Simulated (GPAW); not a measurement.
**Angle-resolved view of monolayer T-TaS2**

Aim: the bands that angle-resolved photoemission would see on monolayer T-TaS2, and the vacuum level. The plain 1×1 cell leaves out the charge-density wave that the real sheet forms. Spin–orbit coupling is left out of the bands unless a step names it.

Method: DFT, PBEsol, PAW datasets of GPAW, plane waves, scalar-relativistic, in GPAW 26.7.0.

## (1) Starting point

The cell holds 3 atoms: 2 S and 1 Ta. Its edges and angles: a = 3.350 Å, b = 3.350 Å, c = 17.930 Å, α = 90.0°, β = 90.0°, γ = 120.0°. It derives from TaS2. How the cell was made: sheets cut from a layered crystal; 1 sheet. Regions: L1, 1 atom (1 S); L2, 1 atom (1 Ta); L3, 1 atom (1 S). Vacuum lies along c.

Structure file:

```xyz
3
Lattice="3.3500 0.0000 0.0000 -1.6750 2.9012 0.0000 0.0000 0.0000 17.9300" Properties=species:S:1:pos:R:3
S     0.0000    1.9341   10.4300
Ta    0.0000    0.0000    8.9650
S     1.6750    0.9671    7.5000
```

## (2) Relaxation

The cut or typed positions aren't at rest, and spectra shift with geometry, so the relaxation comes first.

Contents of run.py:

```python
import json
import numpy as np
from ase import Atoms
from ase.parallel import paropen
from gpaw import GPAW, PW, FermiDirac, Mixer, MixerDif, setup_paths
from ase.constraints import FixAtoms
from ase.optimize import BFGS

setup_paths.insert(0, '.')
atoms = Atoms(['S', 'Ta', 'S'],
              cell=[[3.35, 0.0, 0.0], [-1.675, 2.901185, 0.0], [0.0, 0.0, 17.93]],
              scaled_positions=[[0.333333, 0.666667, 0.581707], [0.0, 0.0, 0.5], [0.666667, 0.333333, 0.418293]],
              pbc=(True, True, True),
              magmoms=[0.0, -0.6, 0.0])
params = dict(mode=PW(420),
              xc='PBEsol',
              kpts={'size': (6, 6, 1), 'gamma': True},
              occupations=FermiDirac(0.02),
              nbands=-8,
              maxiter=200,
              txt='gs.txt',
              mixer=MixerDif(0.05, 8, 80))
atoms.calc = calc = GPAW(**params)
opt = BFGS(atoms, trajectory='relax.traj', logfile='relax.log')
done = opt.run(fmax=0.03, steps=45)
atoms.get_potential_energy()
ef = calc.get_fermi_level()
nk, ns = len(calc.get_ibz_k_points()), calc.get_number_of_spins()
out = dict(free=atoms.get_potential_energy(force_consistent=True), ef=ef, nel=calc.get_number_of_electrons(), cell=atoms.cell[:], frac=atoms.get_scaled_positions(wrap=False),
           eig=[[calc.get_eigenvalues(k, s) for k in range(nk)] for s in range(ns)], forces=atoms.get_forces(apply_constraint=False), moments=atoms.get_magnetic_moments(), done=bool(done))
out['v'] = calc.get_electrostatic_potential().mean(axis=(0, 1))
with paropen('out.json', 'w') as f:
    json.dump(out, f, default=lambda a: a.tolist())
```

The run is started by

```sh
> gpaw-setup -f PBEsol S > setup.log
> gpaw-setup -f PBEsol Ta > setup.log
> OMP_NUM_THREADS=1 mpirun -n 4 gpaw python run.py > run.log
```

Numbers of over 12 decimals in the logs are rounded to 6 here.

What it wrote:

```text
__  _  _
 | _ |_)|_||  |
 |__||  | ||/\| - 26.7.0

units:  Angstrom and eV
cores:  4
OpenMP: True

Versions:

Paths:

Git-hashes:

OMP_NUM_THREADS: 1

Environment variables:
  GPAW_CPUPY:          False
  GPAW_DEBUG:          False
  GPAW_MPI_BACKEND:    cgpaw
  GPAW_MPI_OPTIONS:    None
  GPAW_NO_C_EXTENSION: False
  GPAW_NO_GPU_MPI:     False
  GPAW_TRACE:          False
  GPAW_USE_GPUS:       False

Input parameters:
  mode=PW(ecut=420.0),
  kpts=MonkhorstPack(size=(6, 6, 1), gamma=True),
  maxiter=200,
  mixer=Pulay(name='pulay', nmaxold=8, beta=0.05, weight=80, sigma=0.015, g_ss=None),
  nbands=-8,
  occupations=Occupations(name='fermi-dirac', width=0.02, fixmagmom=False),
  xc=XC(name='PBEsol')

Diagonalizing LCAO Hamiltonian
Converting LCAO to pw mode

         S

       Ta
            S

Atoms  # Å, Bohr magnetons
|   | symbol |         x |        y |         z |    initial magnetic moments |
|---|--------|-----------|----------|-----------|-----------------------------|
| 0 |      S | -0.000002 | 1.934124 | 10.430007 | ( 0.0000,  0.0000,  0.0000) |
| 1 |     Ta |  0.000000 | 0.000000 |  8.965000 | ( 0.0000,  0.0000, -0.6000) |
| 2 |      S |  1.675002 | 0.967061 |  7.499993 | ( 0.0000,  0.0000,  0.0000) |

Unit cell  # Å
| periodic |         x |        y |         z |   lengths |     angles |
|----------|-----------|----------|-----------|-----------|------------|
|      yes |  3.350000 | 0.000000 |  0.000000 |  3.350000 |  90.000000 |
|      yes | -1.675000 | 2.901185 |  0.000000 |  3.350000 |  90.000000 |
|      yes |  0.000000 | 0.000000 | 17.930000 | 17.930000 | 120.000001 |

Number of symmetries: 2
Symmetry operations  # r_c * U_cc + t_c -> r_c
|   | kind |            matrix            |
|---|------|------------------------------|
| 0 |  E   |  1, 0, 0,  0, 1, 0,  0, 0, 1 |
| 1 |  i   | -1, 0, 0,  0,-1, 0,  0, 0,-1 |

BZ-sampling:
  Number of BZ points: 36
  Number of IBZ points: 20

  Monkhorst-Pack size: [6, 6, 1]
  Monkhorst-Pack shift: [0.083333, 0.083333, 0.0]

K-points  # in reciprocal-cell coordinates
|     |                                coordinates |     weight |
|-----|--------------------------------------------|------------|
|   0 | (  0.00000000,   0.00000000,   0.00000000) | 0.02777778 |
|   1 | (  0.00000000,   0.16666667,   0.00000000) | 0.05555556 |
|   2 | (  0.00000000,   0.33333333,   0.00000000) | 0.05555556 |
|   3 | (  0.00000000,   0.50000000,   0.00000000) | 0.02777778 |
|   4 | (  0.16666667,  -0.33333333,   0.00000000) | 0.05555556 |
|   5 | (  0.16666667,  -0.16666667,   0.00000000) | 0.05555556 |
|   6 | (  0.16666667,   0.00000000,   0.00000000) | 0.05555556 |
|   7 | (  0.16666667,   0.16666667,   0.00000000) | 0.05555556 |
|   8 | (  0.16666667,   0.33333333,   0.00000000) | 0.05555556 |
|   9 | (  0.16666667,   0.50000000,   0.00000000) | 0.05555556 |
| ... |                                            |            |
|  19 | (  0.50000000,   0.50000000,   0.00000000) | 0.02777778 |

Plane wave coefficients: 3455
Cutoff: 420.0 eV

Spin-components: 2 (collinear spins)
Bands:           21
Projectors:      16
Spin-degeneracy: 1
Datatype:        complex128

  Storage: CPU
  Wave functions: 46_435_200 bytes (11_608_800 per core)
  Projectors: 25_428_800 bytes (6_357_200 per core)

Parallelization:
  kpt:    4
  domain: 1
  band:   1

Density:
  Valence electrons: 25.0
  Components: 2
  Grid points: [16 16 90]
  Charge: 0.0  # |e|

Potential:
  Grid points: [16 16 90]

species:
  S:
    name:    Sulfur
    Z:       16.0
    valence: 6
    core:    10
    charge:  0.0  # [|e|]
    compensation charges:
      type: gauss
      rc: 0.24  # [Å]
      lmax: 2
    cutoffs:
      filter: 1.77  # [Å]
      core: 1.66  # [Å]
    projectors
    | kind |    occ | energy [eV] | rcut [Å] |
    |------|--------|-------------|----------|
    |   3s |  2.000 |     -17.192 |    0.974 |
    |   3p |  4.000 |      -6.978 |    0.979 |
    |    s |        |      10.020 |    0.974 |
    |    p |        |      20.234 |    0.979 |
    |    d |        |       0.000 |    0.900 |

    Using partial waves for S as LCAO basis

  Ta:
    name:    Tantalum
    Z:       73.0
    valence: 13
    core:    60
    charge:  0.0  # [|e|]
    compensation charges:
      type: gauss
      rc: 0.42  # [Å]
      lmax: 2
    cutoffs:
      filter: 2.36  # [Å]
      core: 3.45  # [Å]
    projectors
    | kind |    occ | energy [eV] | rcut [Å] |
    |------|--------|-------------|----------|
    |   5s |  2.000 |     -72.818 |    1.365 |
    |   6s |  2.000 |      -5.457 |    1.365 |
    |   5p |  6.000 |     -39.444 |    1.349 |
    |   6p |  0.000 |      -1.369 |    1.349 |
    |   5d |  3.000 |      -3.632 |    1.307 |
    |    d |        |      23.579 |    1.307 |

    Using partial waves for Ta as LCAO basis

Reference energy: -445726.538969  # eV

eigensolver:
  PPCG
  Converge bands: occupied
  niter=2

density mixing:
  Pulay-Mixer
  Linear mixing parameters: 0.05
  Old densities: 8
  Fourier metric: weight=80, sigma=0.015

occupation numbers:
  Fermi-Dirac:
    width: 0.0200  # eV

poisson solver:
  ecut: 3360.0  # eV

xc functional:
  name: PBEsol with 2 nearest neighbor stencil

Initialization done in: 2.188 s

convergence criteria:
- Maximum [total energy] change in last 3 cyles: 0.0005 eV / valence electron
- Maximum integral of absolute [dens]ity change: 0.0001 electrons / valence electron
- Maximum integral of absolute [eigenst]ate change: 4e-08 eV^2 / valence electron
maximum number of iterations: 200

SCF iterations
|iter     |     time |      energy | eigst |  dens |  magmom |
|---------|----------|-------------|-------|-------|---------|
|iter:   1|       0s |  -22.856246 | +0.28 |       |  -0.5989|
|iter:   2|       0s |  -22.809518 | -1.09 | -1.07 |  -0.5882|
|iter:   3|       1s |  -22.461134 | -1.54 | -1.10 |  -0.5050|
|iter:   4|       2s |  -22.425241 | -2.37 | -1.29 |  -0.4558|
|iter:   5|       3s |  -22.416392 | -2.15 | -1.36 |  -0.3049|
|iter:   6|       4s |  -22.433956 | -2.52 | -1.63 |  -0.2456|
|iter:   7|       5s |  -22.420905 | -2.70 | -1.68 |  -0.1242|
|iter:   8|       5s |  -22.421345 | -4.30 | -2.25 |  -0.1169|
|iter:   9|       6s |  -22.422068c| -3.99 | -2.27 |  -0.0678|
|iter:  10|       7s |  -22.422135c| -4.87 | -2.63 |  -0.0593|
|iter:  11|       8s |  -22.422232c| -5.59 | -2.74 |  -0.0504|
|iter:  12|       9s |  -22.422359c| -5.34 | -2.86 |  -0.0327|
|iter:  13|       9s |  -22.422377c| -6.12 | -3.12 |  -0.0275|
|iter:  14|      10s |  -22.422405c| -5.42 | -3.23 |  -0.0069|
[...]
| 0.000000 | 0.000000 | -0.000007 |  # S    2

Fermi level: -0.612
Eigenvalues  # (at kpt = [0.000, 0.000, 0.000])
| band index |      eig [eV] | occ [0-1] |      eig [eV] | occ [0-1] |
|------------|---------------|-----------|---------------|-----------|
[...]
|        ... |               |           |               |           |
[...]
No gap
No difference between direct/indirect transitions

Forces  # eV/Ang
|        x |        y |        z |
|----------|----------|----------|
| -0.00002 |  0.00002 |  0.59877 |  # S    0
|  0.00000 |  0.00000 |  0.00000 |  # Ta   1
|  0.00002 | -0.00002 | -0.59877 |  # S    2

Force computation time: 0.072  # s

         S

       Ta
            S

Atoms  # Å, Bohr magnetons
|   | symbol |        x |         y |         z |    initial magnetic moments |
|---|--------|----------|-----------|-----------|-----------------------------|
| 0 |      S | 0.000001 |  1.934123 | 10.474506 | ( 0.0000,  0.0000, -0.0000) |
| 1 |     Ta | 0.000000 | -0.000000 |  8.965000 | ( 0.0000,  0.0000, -0.0000) |
| 2 |      S | 1.674999 |  0.967062 |  7.455494 | ( 0.0000,  0.0000, -0.0000) |

Unit cell  # Å
| periodic |         x |        y |         z |   lengths |     angles |
|----------|-----------|----------|-----------|-----------|------------|
|      yes |  3.350000 | 0.000000 |  0.000000 |  3.350000 |  90.000000 |
|      yes | -1.675000 | 2.901185 |  0.000000 |  3.350000 |  90.000000 |
|      yes |  0.000000 | 0.000000 | 17.930000 | 17.930000 | 120.000001 |

Initialization done in: 0.287 s

convergence criteria:
- Maximum [total energy] change in last 3 cyles: 0.0005 eV / valence electron
- Maximum integral of absolute [dens]ity change: 0.0001 electrons / valence electron
- Maximum integral of absolute [eigenst]ate change: 4e-08 eV^2 / valence electron
maximum number of iterations: 200

SCF iterations
|iter     |     time |      energy | eigst |  dens |  magmom |
|---------|----------|-------------|-------|-------|---------|
|iter:   1|      23s |  -22.552500 | -1.83 |       |  -0.0001|
|iter:   2|      24s |  -22.529112 | -3.75 | -1.86 |  -0.0001|
|iter:   3|      24s |  -22.482903 | -2.55 | -1.96 |  -0.0000|
|iter:   4|      25s |  -22.473960 | -3.24 | -2.23 |  -0.0000|
|iter:   5|      26s |  -22.463200 | -2.95 | -2.50 |  -0.0000|
|iter:   6|      27s |  -22.462203c| -3.42 | -2.49 |  -0.0000|
[...]
|iter:  10|      30s |  -22.460528c| -6.82 | -3.87 |  -0.0000|
|iter:  11|      31s |  -22.460521c| -7.13 | -4.10c|  -0.0000|
|iter:  12|      32s |  -22.460523c| -7.58c| -4.64c|  -0.0000|

Converged in 12 steps
SCF loop duration: 9.449 s (0.787 s/step)
Energy contributions relative to reference atoms: (reference = -445726.538969)

Energy contributions:
  Kinetic:          20.234195
  Coulomb:         -22.097664
  Zero:             -0.167742
  External:          0.000000
  Xc:              -20.426757
  Entropy:          -0.005108
  Spinorbit:         0.000000
  ----------------------------
  Free energy:     -22.463077
  Extrapolated:    -22.460523

dipole moment: (-6.022332, -10.430984, 0.000072)  # |e|*Ang

Total magnetic moment: (0.000000, 0.000000, -0.000022)

Local magnetic moments
|        x |        y |         z |
|----------|----------|-----------|
| 0.000000 | 0.000000 | -0.000001 |  # S    0
| 0.000000 | 0.000000 | -0.000013 |  # Ta   1
| 0.000000 | 0.000000 | -0.000001 |  # S    2

Fermi level: -0.648
Eigenvalues  # (at kpt = [0.000, 0.000, 0.000])
| band index |      eig [eV] | occ [0-1] |      eig [eV] | occ [0-1] |
|------------|---------------|-----------|---------------|-----------|
[...]
|        ... |               |           |               |           |
[...]
No gap
No difference between direct/indirect transitions

Forces  # eV/Ang
|        x |        y |        z |
|----------|----------|----------|
| -0.00001 |  0.00001 |  0.07916 |  # S    0
|  0.00000 |  0.00000 |  0.00000 |  # Ta   1
|  0.00001 | -0.00001 | -0.07916 |  # S    2

Force computation time: 0.082  # s

         S

       Ta
            S

Atoms  # Å, Bohr magnetons
|   | symbol |        x |         y |         z |    initial magnetic moments |
|---|--------|----------|-----------|-----------|-----------------------------|
| 0 |      S | 0.000001 |  1.934123 | 10.479525 | ( 0.0000,  0.0000, -0.0000) |
| 1 |     Ta | 0.000000 | -0.000000 |  8.965000 | ( 0.0000,  0.0000, -0.0000) |
| 2 |      S | 1.674999 |  0.967062 |  7.450475 | ( 0.0000,  0.0000, -0.0000) |

Unit cell  # Å
| periodic |         x |        y |         z |   lengths |     angles |
|----------|-----------|----------|-----------|-----------|------------|
|      yes |  3.350000 | 0.000000 |  0.000000 |  3.350000 |  90.000000 |
|      yes | -1.675000 | 2.901185 |  0.000000 |  3.350000 |  90.000000 |
|      yes |  0.000000 | 0.000000 | 17.930000 | 17.930000 | 120.000001 |

Initialization done in: 0.280 s

convergence criteria:
- Maximum [total energy] change in last 3 cyles: 0.0005 eV / valence electron
- Maximum integral of absolute [dens]ity change: 0.0001 electrons / valence electron
- Maximum integral of absolute [eigenst]ate change: 4e-08 eV^2 / valence electron
maximum number of iterations: 200

SCF iterations
|iter     |     time |      energy | eigst |  dens |  magmom |
|---------|----------|-------------|-------|-------|---------|
|iter:   1|      33s |  -22.463127c| -3.47 |       |  -0.0000|
|iter:   2|      33s |  -22.462495c| -5.38 | -2.67 |  -0.0000|
|iter:   3|      34s |  -22.461261c| -4.27 | -2.78 |  -0.0000|
|iter:   4|      35s |  -22.461033c| -4.79 | -3.02 |  -0.0000|
|iter:   5|      36s |  -22.460768c| -4.74 | -3.43 |  -0.0000|
|iter:   6|      37s |  -22.460741c| -5.23 | -3.33 |  -0.0000|
|iter:   7|      38s |  -22.460729c| -6.98 | -3.67 |  -0.0000|
|iter:   8|      38s |  -22.460719c| -6.28 | -3.77 |  -0.0000|
|iter:   9|      39s |  -22.460717c| -7.62c| -4.41c|  -0.0000|

Converged in 9 steps
SCF loop duration: 7.173 s (0.797 s/step)
Energy contributions relative to reference atoms: (reference = -445726.538969)

Energy contributions:
  Kinetic:          19.491971
  Coulomb:         -21.477055
  Zero:             -0.166669
  External:          0.000000
  Xc:              -20.306147
  Entropy:          -0.005636
  Spinorbit:         0.000000
  ----------------------------
  Free energy:     -22.463535
  Extrapolated:    -22.460717

dipole moment: (-6.022583, -10.431420, 0.000233)  # |e|*Ang

Total magnetic moment: (0.000000, 0.000000, -0.000014)

Local magnetic moments
|        x |        y |         z |
|----------|----------|-----------|
| 0.000000 | 0.000000 | -0.000001 |  # S    0
| 0.000000 | 0.000000 | -0.000008 |  # Ta   1
| 0.000000 | 0.000000 | -0.000001 |  # S    2

Fermi level: -0.654
Eigenvalues  # (at kpt = [0.000, 0.000, 0.000])
| band index |      eig [eV] | occ [0-1] |      eig [eV] | occ [0-1] |
|------------|---------------|-----------|---------------|-----------|
[...]
|        ... |               |           |               |           |
[...]
|         13 |        -0.686 |     0.836 |        -0.686 |     0.836 |
|         14 |        -0.345 |     0.000 |        -0.345 |     0.000 |
|         15 |         3.328 |     0.000 |         3.328 |     0.000 |
|         16 |         3.328 |     0.000 |         3.328 |     0.000 |
|         17 |         3.647 |     0.000 |         3.647 |     0.000 |
|         18 |         3.967 |     0.000 |         3.967 |     0.000 |
|         19 |         4.596 |     0.000 |         4.596 |     0.000 |
|         20 |         4.679 |     0.000 |         4.679 |     0.000 |

No gap
No difference between direct/indirect transitions

Forces  # eV/Ang
|        x |        y |        z |
|----------|----------|----------|
| -0.00001 |  0.00001 |  0.01286 |  # S    0
|  0.00000 |  0.00000 |  0.00000 |  # Ta   1
|  0.00001 | -0.00001 | -0.01286 |  # S    2

Force computation time: 0.073  # s
```

Wall time 45 s (4 MPI ranks of Intel Xeon Platinum 8488C (Sapphire Rapids), shared host).

The steps of the relaxation:

| step | energy less that of the first step (eV) | largest force (eV/Å) |
| --- | --- | --- |
| 1 | 0.0000 | 0.8088 |
| 2 | -0.0164 | 0.5988 |
| 3 | -0.0381 | 0.0792 |
| 4 | -0.0383 | 0.0129 |

The atoms that moved most (Å):

| atom | dx | dy | dz | length |
| --- | --- | --- | --- | --- |
| S1 | 0.000 | 0.000 | 0.050 | 0.050 |
| S3 | 0.000 | 0.000 | -0.050 | 0.050 |

The relaxed structure:

```cif
data_structure
_symmetry_space_group_name_H-M 'P 1'
_symmetry_Int_Tables_number 1
_cell_length_a 3.3500
_cell_length_b 3.3500
_cell_length_c 17.9300
_cell_angle_alpha 90.000
_cell_angle_beta 90.000
_cell_angle_gamma 120.000
_cell_volume 174.26
loop_
_atom_site_label
_atom_site_type_symbol
_atom_site_fract_x
_atom_site_fract_y
_atom_site_fract_z
_atom_site_occupancy
S1 S 0.33333 0.66667 0.58447 1
Ta2 Ta 0.00000 0.00000 0.50000 1
S3 S 0.66667 0.33333 0.41553 1
```

This step gave:

- free energy: -22.46 eV
- Fermi energy: -0.6536 eV
- work function, upper face: 4.907 eV
- work function, lower face: 4.907 eV

The relaxation ends 13 meV an atom lower, with a reported largest force of 0.013 eV/Å.

(Part 1 of 3 ends here.)

[Logs are printed without paths, hosts, clocks, repeated set-up lines and the standing remarks that a program may print on its own settings, such as how far it seeks lower states.]

[Hosts, paths, dates, database ids (printed as entryN), source tags and the programs' standing remarks are cut or masked in the printed files.]

[Maps of the electrostatic potential energy from the unnamed code leave out the sawtooth potential of an applied field or a dipole correction, so their vacuum need not be flat; work functions include it.]
